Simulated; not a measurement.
**As2Pt (Sperrylite): optical spectrum from first principles**

What colour and refractive index does As2Pt (Sperrylite) have at this level of theory?

Main program and level: unnamed code; DFT, PBE, plane-wave PAW, default files, scalar-relativistic, independent-particle optical response without local fields.

### 1. The structure

It takes space group Pa-3 (No. 205, cubic). Conventional cell: a = 5.966 Å, b = 5.966 Å, c = 5.966 Å, α = 90.00°, β = 90.00°, γ = 90.00°. Pt has 6 As at 2.49 Å nearest. Nearest to As lie 1 As at 2.42 Å and 3 Pt at 2.49 Å. Farther neighbours are not listed.

### 2. Ground state and bands

The self-consistent density comes first; it also tells whether there is a gap, which decides the occupations and the need for a Drude term.

This step: DFT, PBE, plane-wave PAW, default files, scalar-relativistic, ground state.

input.yaml

```yaml
crystal:
  lattice:
    - [5.9665, 0.0, 0.0]
    - [0.0, 5.9665, 0.0]
    - [0.0, 0.0, 5.9665]
  atoms:
    - { symbol: Pt, position: [0.0, 0.5, 0.5] }
    - { symbol: Pt, position: [0.5, 0.5, 0.0] }
    - { symbol: Pt, position: [0.5, 0.0, 0.5] }
    - { symbol: Pt, position: [0.0, 0.0, 0.0] }
    - { symbol: As, position: [0.383, 0.117, 0.883] }
    - { symbol: As, position: [0.117, 0.883, 0.383] }
    - { symbol: As, position: [0.883, 0.383, 0.117] }
    - { symbol: As, position: [0.617, 0.617, 0.617] }
    - { symbol: As, position: [0.617, 0.883, 0.117] }
    - { symbol: As, position: [0.883, 0.117, 0.617] }
    - { symbol: As, position: [0.117, 0.617, 0.883] }
    - { symbol: As, position: [0.383, 0.383, 0.383] }
kpoints:
  mp_grid: { grid: [4, 4, 4] }
  band_path:
    path:
      - [[0.0, 0.0, 0.0], [0.0, 0.5, 0.0], [0.5, 0.5, 0.0], [0.0, 0.0, 0.0], [0.5, 0.5, 0.5], [0.0, 0.5, 0.0]]
      - [[0.5, 0.5, 0.0], [0.5, 0.5, 0.5]]
    npoints: 6
scf:
  occupations: { method: fermi_dirac, width: 0.05 }
  n_extra_bands: 16
hamiltonian:
  xc: pbe
  pseudopotentials: { kind: paw }
output:
  forces: true
  stress: true
  populations: true
  write_bands: true
  write_density: true
  write_potential: true
  elf: true
  volumetric_format: npy
```

Command:

```sh
> dft run input.yaml --threads 8 --pin off --max-ram 16384MiB --backend cpu --events-out ev --progress --plain --runs-dir out
```

Numbers of over 12 decimals in the logs are rounded to 6 here.

The log of the run:

```text
scf.n_extra_bands = 16 over 96 filled bands (N_el = 192.0): the run solves 112 bands
Engine: dft, aarch64-unknown-linux-gnu
Pseudopotentials: kind: paw
Pseudopotential: Pt, paw, valence charge 18, recommended cutoff 420 eV (normal), Pt.paw
Pseudopotential: As, paw, valence charge 15, recommended cutoff 420 eV (normal), As.paw
Functional definition: PBE
  parameter kappa = 0.804
  parameter beta = 0.066725
  exchange = pbe_x(kappa = kappa, mu = beta*pi^2/3)
  correlation = pbe_c(beta = beta)
Crystal: 12 atoms, lattice volume = 212.402 Å³
Basis set: ecut = 420 eV, 4139 PW (Γ), exchange–correlation on 80×80×80 points (8 copies of the dense FFT grid, shifted against one another)
Bands: 112, of which v1, the nominal top of the filled ones, is band 96 counted from 1 (95 counted from 0)
Symmetry: 24 space group operations
Space group: Pa-3 (ITA 205), of the structure as read, at distance tolerance 6.0e-5 Å
k-points: 11 of 64
Non-local potential: Pt, projectors of the file, l = 0: 3, l = 1: 2, l = 2: 2, l = 3: 1
Non-local potential: As, projectors of the file, l = 0: 2, l = 1: 2, l = 2: 3, l = 3: 1
PAW form: soft (Blöchl's): semilocal exchange-correlation on the pseudo side does not see the compensation charge
PAW one-centre angular grid: Pt, 590 points (default); XC on 64 Gauss nodes
PAW one-centre angular grid: As, 590 points (default); XC on 64 Gauss nodes
Initial density: superposition of atomic densities (neutral atoms: chi_scale 0, normalization atom), corrected by the library's trained network
Initial wavefunctions: pseudopotential atomic-orbital guess
Functional: x = pbe(κ = 0.804, μ = 0.219515), c = pbe(β = 0.066725)
SCF iter   1: F=—  HF=-88947.177417 eV  |F-HF|=—  |Δ(HF+E_count)|=         —  Δρ=4.14e-3  dr2=5.30e-2  ethr=1.77e-3  ⟨swp⟩=5.8  Hψ=4084  notcnv=0  defer=5
preconditioner: auto → Resta (q_TF=auto, 2.683 Å⁻¹)  ε∞=7.3  [insulator: Δε(μ)=0.569 eV  Ē_g=9.048 eV  σ=0.050 eV  W_gap=0.99  n_scr=80 (ndim 8)  ℏωp=22.8 eV  f_vac=0.000  D(μ)=0.02/eV (n_scr^D=0)  ε∞_Penn≈7.3]
SCF iter   2: F=—  HF=-88947.174987 eV  |F-HF|=—  |Δ(HF+E_count)|=   2.43e-3  Δρ=2.05e-3  dr2=1.22e-2  ethr=2.76e-5  ⟨swp⟩=2.0  Hψ=1623  notcnv=0  defer=31
SCF iter   3: F=—  HF=-88947.173104 eV  |F-HF|=—  |Δ(HF+E_count)|=   1.88e-3  Δρ=3.83e-4  dr2=2.86e-4  ethr=6.37e-6  ⟨swp⟩=2.0  Hψ=1531  notcnv=0  defer=31
SCF iter   4: F=—  HF=-88947.173089 eV  |F-HF|=—  |Δ(HF+E_count)|=   1.45e-5  Δρ=9.11e-5  dr2=1.64e-5  ethr=1.49e-7  ⟨swp⟩=2.0  Hψ=2040  notcnv=0  defer=31
SCF iter   5: F=—  HF=-88947.173009 eV  |F-HF|=—  |Δ(HF+E_count)|=   8.08e-5  Δρ=4.24e-5  dr2=3.89e-6  ethr=8.54e-9  ⟨swp⟩=2.0  Hψ=2040  notcnv=0  defer=31
SCF iter   6: F=—  HF=-88947.173009 eV  |F-HF|=—  |Δ(HF+E_count)|=   7.06e-7  Δρ=1.17e-5  dr2=2.44e-7  ethr=2.03e-9  ⟨swp⟩=2.0  Hψ=1600  notcnv=0  defer=31
SCF iter   7: F=-88947.173009 eV  HF=-88947.173009 eV  |F-HF|=1.69e-9  |Δ(HF+E_count)|=   8.46e-8  Δρ=3.01e-6  dr2=1.79e-8  ethr=5.21e-11  ⟨swp⟩=11.3  Hψ=7683  notcnv=0
SCF 1 converged in 7 iterations: F = -88947.173009 eV  dr2 = 1.79e-8
  greatest PAW one-centre occupation: 1.000 electrons in one spin orbital (limit 2), on the Pt atom at site 3 (counted from 0), in its partial waves of l = 0
NSCF: frozen V_eff on 38 k-points
SCF converged after 7 iterations
Free energy (F): -88947.173009 eV
Harris-Foulkes:  -88947.173009 eV  (|F-HF|=1.69e-9)
Internal energy: -88947.172369 eV  (E = F + TS)
E sigma→0 (E₀):  -88947.172689 eV
Entropy (-TS):   -0.000641 eV (-0.053 meV/atom)
Fermi energy:    15.397072 eV
--- Per-component energies (eV) ---
  E_band       = -2417.645445
  E_kinetic    = 3386.460854
  E_local      = -19335.199704  (includes V_loc(G=0)·N_el)
  E_nonlocal   = -4568.752559
  E_hartree    = 9632.517745
  E_xc         = -1690.136944
  E_vxc        = -1858.538742  (∫ρ·V_xc dr)
  E_paw        = -52502.060211  (= ΣΔE_a)
  E_vpaw       = 693.360542  (= ΣTr[D̂ρ^β])
  E_aug_tail   = 0.000783  (compensation charges beyond the density's cutoff)
  E_ewald      = -23870.002332
  E_smearing   = -0.000641  (= −TS)
  E_closure    = -0.000000  (closes the sum)
  Σ components = -88947.173009   (vs F -88947.173009, Δ=0.00e0)
--- Forces (eV/Å), atoms counted from 1 ---
  atom   1  Pt     0.00000000     0.00000000     0.00000000
  atom   2  Pt     0.00000000     0.00000000    -0.00000000
  atom   3  Pt     0.00000000    -0.00000000     0.00000000
  atom   4  Pt     0.00000000    -0.00000000     0.00000000
  atom   5  As     0.02695659    -0.02695659     0.02695659
  atom   6  As    -0.02695659     0.02695659     0.02695659
  atom   7  As     0.02695659     0.02695659    -0.02695659
  atom   8  As    -0.02695659    -0.02695659    -0.02695659
  atom   9  As    -0.02695659     0.02695659    -0.02695659
  atom  10  As     0.02695659    -0.02695659    -0.02695659
  atom  11  As    -0.02695659    -0.02695659     0.02695659
  atom  12  As     0.02695659     0.02695659     0.02695659
  max |Σ_I F_I| component: 2.43e-17 eV/Å
--- Stress (GPa, compression-positive) ---
        6.974376      -0.000000       0.000000
       -0.000000       6.974376       0.000000
        0.000000       0.000000       6.974376
  P = ⅓ Tr σ = 6.9744 GPa (69.744 kbar)
--- Band table (eV; the first three rows and the last of 11) ---
  k-point 0: bands = [... 92 lower, 12.8513, 14.3461, 14.3461, 14.3461, 16.0124, 16.0124, 16.0124, 16.9178, ... 12 higher]
  k-point 1: bands = [... 92 lower, 13.6494, 14.1239, 14.3542, 15.1191, 16.1666, 16.1689, 16.2122, 17.3210, ... 12 higher]
  k-point 2: bands = [... 92 lower, 14.0761, 14.0761, 14.4736, 14.4736, 16.8305, 16.8305, 17.0030, 17.0030, ... 12 higher]
  k-point 10: bands = [... 92 lower, 14.5843, 14.5843, 14.5843, 14.5843, 15.6383, 15.6383, 15.6383, 15.6383, ... 12 higher]
--- Löwdin populations: 12 sites ---
  site symbol       q [e]
     0     Pt     17.5253
     1     Pt     17.5253
     2     Pt     17.5253
     3     Pt     17.5253
     4     As     15.1213
     5     As     15.1213
     6     As     15.1213
     7     As     15.1213
     8     As     15.1213
     9     As     15.1213
    10     As     15.1213
    11     As     15.1213
  spilling = 0.004835 (of n_electrons = 192.000000)
```

The job ended after 7.8 s (8 threads of Arm Neoverse V1, shared host; peak memory 1.5 GiB).

Numbers from this step:

- free energy: -88947.1730 eV
- Fermi energy: 15.40 eV
- gap by band count: 0.5192 eV
- electrons: 192
- symmetry operations: 24
- pressure: 6.974 GPa
- volume: 212.4 Å³
- gap on the path: 0.3146 eV
- least direct gap on the path: 1.048 eV

There is a gap, 0.31 eV on the path, so no carriers' term is needed. The cell is left with a pressure of 7.0 GPa and forces up to 0.05 eV/Å, as it stands unrelaxed at this level.

Electronic bands along the path, in eV, zero at the Fermi level; v1 is the highest filled band, c1 the lowest empty one:

```tsv
point	v4	v3	v2	v1	c1	c2	c3	c4
Γ	-2.55	-1.05	-1.05	-1.05	0.61	0.61	0.61	1.52
halfway	-1.75	-1.27	-1.04	-0.28	0.77	0.77	0.81	1.92
X	-1.32	-1.32	-0.92	-0.92	1.43	1.43	1.61	1.61
halfway	-1.05	-1.05	-0.75	-0.75	1.38	1.38	1.50	1.50
M	-0.66	-0.66	-0.66	-0.66	1.93	1.93	1.93	1.93
halfway	-1.78	-1.27	-0.90	-0.36	0.83	1.03	1.32	2.27
Γ	-2.55	-1.05	-1.05	-1.05	0.61	0.61	0.61	1.52
halfway	-1.84	-1.20	-0.73	-0.73	0.87	1.70	1.70	2.15
R	-0.81	-0.81	-0.81	-0.81	0.24	0.24	0.24	0.24
halfway	-1.42	-1.42	-0.78	-0.78	1.23	1.23	2.02	2.02
X	-1.32	-1.32	-0.92	-0.92	1.43	1.43	1.61	1.61
jump to M	-0.66	-0.66	-0.66	-0.66	1.93	1.93	1.93	1.93
halfway	-0.80	-0.80	-0.80	-0.80	1.15	1.15	1.15	1.15
R	-0.81	-0.81	-0.81	-0.81	0.24	0.24	0.24	0.24
```

Valence density in the ac plane at fractional y = 0.000, with atoms of Pt within 0.2 Å of it. It is the smooth field of the valence electrons, not physical close to the nuclei.

Values in e/Å³, 9 rows by 16 columns, each cell a mean:
```
 7  4  1  1  1  1  1  1  1  0  0  0  0  1  2  6
 1  1  0  0  0  1  1  1  0  0  0  0  0  0  1  1
 0  0  0  0  0  0  0  1  1  0  0  0  0  1  1  1
 0  0  0  0  0  1  2  5  6  3  1  0  1  1  1  1
 1  1  1  0  0  1  4  9 11  7  2  0  0  0  0  1
 1  1  1  1  0  0  1  3  3  2  1  0  0  0  0  0
 0  1  1  0  0  0  0  0  0  1  0  0  0  0  0  0
 2  1  1  0  0  0  0  0  1  1  1  1  0  0  1  2
10  6  2  0  0  0  0  0  1  1  1  1  0  1  3  8
```
Atoms in or near the plane, at fractional coordinates: Pt at (0.50, 0.50), Pt at (0.00, 0.00).

ELF in the ac plane at fractional y = 0.000, with atoms of Pt within 0.2 Å of it. It is the smooth field of the valence electrons, not physical close to the nuclei.

Values, 9 rows by 16 columns, each cell a mean:
```
0.64 0.56 0.35 0.44 0.60 0.59 0.58 0.64 0.68 0.56 0.38 0.31 0.31 0.32 0.47 0.59
0.37 0.32 0.28 0.40 0.54 0.59 0.60 0.60 0.52 0.30 0.12 0.12 0.27 0.41 0.43 0.39
0.50 0.28 0.13 0.14 0.31 0.47 0.50 0.44 0.37 0.29 0.25 0.35 0.50 0.58 0.61 0.60
0.64 0.50 0.30 0.24 0.27 0.31 0.42 0.53 0.59 0.52 0.34 0.46 0.61 0.59 0.56 0.62
0.75 0.65 0.57 0.56 0.48 0.34 0.52 0.67 0.67 0.63 0.42 0.35 0.47 0.50 0.58 0.72
0.60 0.58 0.57 0.60 0.56 0.37 0.35 0.48 0.45 0.39 0.34 0.29 0.19 0.15 0.28 0.51
0.53 0.61 0.60 0.51 0.35 0.21 0.22 0.34 0.48 0.57 0.58 0.48 0.29 0.16 0.20 0.36
0.40 0.37 0.37 0.31 0.17 0.12 0.22 0.46 0.58 0.58 0.58 0.59 0.54 0.36 0.32 0.42
0.66 0.62 0.42 0.33 0.40 0.44 0.54 0.70 0.73 0.64 0.58 0.59 0.52 0.34 0.49 0.67
```
Atoms in or near the plane, at fractional coordinates: Pt at (0.50, 0.50), Pt at (0.00, 0.00).

### 3. Spectrum

With the density converged, the vertical transitions are summed over the zone.

This step: DFT, PBE, plane-wave PAW, default files, scalar-relativistic, independent-particle optical response without local fields.

input.yaml, the sections that differ from step 2:

```yaml
kpoints:
  mp_grid: { grid: [4, 4, 4] }
scf:
  occupations: { method: fixed }
output:
  optics:
    e_range: [0, 12]
    de: 0.05
    sigma: 0.1
    nscf_kmesh: { grid: [4, 4, 4] }
    bands: { spectra_wanted_up_to: 12 }
# crystal, hamiltonian: as in step 2
```

The log of the run:

```text
[...]
Crystal: 12 atoms, lattice volume = 212.402 Å³
Basis set: ecut = 420 eV, 4139 PW (Γ)
Bands: 116, of which v1, the nominal top of the filled ones, is band 96 counted from 1 (95 counted from 0)
Symmetry: 24 space group operations
[...]
k-points: 11 of 64
[...]
SCF iter   1: F=—  HF=-88947.177344 eV  |F-HF|=—  |Δ(HF+E_count)|=         —  Δρ=4.16e-3  dr2=5.36e-2  ethr=1.77e-3  ⟨swp⟩=4.4  Hψ=3650  notcnv=0  defer=184
[...]
SCF iter  10: F=-88947.172863 eV  HF=-88947.172863 eV  |F-HF|=4.37e-11  |Δ(HF+E_count)|=  2.91e-11  Δρ=2.35e-8  dr2=1.22e-12  ethr=1.00e-12  ⟨swp⟩=8.4  Hψ=4582  notcnv=0
SCF 1 converged in 10 iterations: F = -88947.172863 eV  dr2 = 1.22e-12
[...]
NSCF: frozen V_eff on 11 k-points
output.optics: what the bands over the 162 summed would add to eps1, eps2 and the energy-loss function is held between a lower and an upper bound (7 Lanczos steps). eps1, eps2 and their loss function (loss_summed_bands) are given on every row as the summed bands alone make them. Along an axis, on a row where the two bounds hold the loss function to about 1 % of the greater of itself and 0.5 % of |1/eps|, its cell (loss_completed) is given, with the completed eps1 and eps2 that it is formed of (a cell that is left empty reads nan in the table and null in the record). The two bounds hold it so along every axis on all 241 rows up to 12.000 eV. [rest of the remark cut]
SCF converged after 10 iterations
Free energy (F): -88947.172863 eV
[...]
Internal energy: -88947.172863 eV  (E = F + TS)
E sigma→0 (E₀):  -88947.172863 eV
Fermi energy:    15.119120 eV
[...]
--- Band table (eV; the first three rows and the last of 11) ---
  k-point 0: bands = [... 92 lower, 12.8512, 14.3461, 14.3461, 14.3461, 16.0123, 16.0123, 16.0123, 16.9178, ... 16 higher]
  k-point 1: bands = [... 92 lower, 13.6494, 14.1239, 14.3542, 15.1191, 16.1666, 16.1689, 16.2121, 17.3210, ... 16 higher]
  k-point 2: bands = [... 92 lower, 14.0761, 14.0761, 14.4736, 14.4736, 16.8304, 16.8304, 17.0030, 17.0030, ... 16 higher]
  k-point 10: bands = [... 92 lower, 14.5843, 14.5843, 14.5843, 14.5843, 15.6382, 15.6382, 15.6382, 15.6382, ... 16 higher]
```

Wall time 85 s (8 threads); peak memory 3.1 GiB; 10 min of CPU time.

This step gave:

| Property | Result |
| --- | --- |
| electronic dielectric constant ε∞, mean over x, y and z (by symmetry where fewer were run) | 26.12 |
| absorption onset, first axis (α over 10⁴ cm⁻¹, or the direct gap if that lies higher) | 1.047 eV |
| main peak of Im epsilon, first axis | 3.097 eV |
| photocurrent from vertical transitions in a film 500 nm thick on a perfect mirror (two passes), AM1.5G, no front reflection, all carriers collected | 45.75 mA/cm² |
| least direct gap on the mesh | 1.047 eV |
| bands summed | 162 |
| spectra valid up to | 20.14 eV |
| program's estimate of the k-sum error in Im epsilon | 0.15 % |
| electrons in the f-sum | 81.02 |

Im ε, any direction against photon energy; read off at these points:

photon energy (eV), Im ε, any direction and a bar:
```
     0.50        0.0 
     1.00        1.9 ##
     1.50       15.1 ###############
     2.00       25.6 #########################
     2.50       27.6 ###########################
     3.00       29.6 #############################
     3.10       30.6 ##############################
     3.50       23.6 #######################
     4.00       13.5 #############
     4.50       13.4 #############
     5.00       12.4 ############
     5.50        7.8 ########
     6.00        9.4 #########
     6.50        7.6 #######
     7.00        7.3 #######
     7.50        5.9 ######
     8.00        5.4 #####
     8.50        4.1 ####
     9.00        4.1 ####
     9.50        3.4 ###
    10.00        3.0 ###
    10.50        2.4 ##
    11.00        2.4 ##
    11.50        2.5 ##
    12.00        2.5 ##
```

[end of part 1 of 2]

[Logs are printed without paths, hosts, clocks, repeated set-up lines and the standing remarks that a program may print on its own settings, such as how far it seeks lower states.]

[Hosts, paths, dates, database ids (printed as entryN), source tags and the programs' standing remarks are cut or masked in the printed files.]
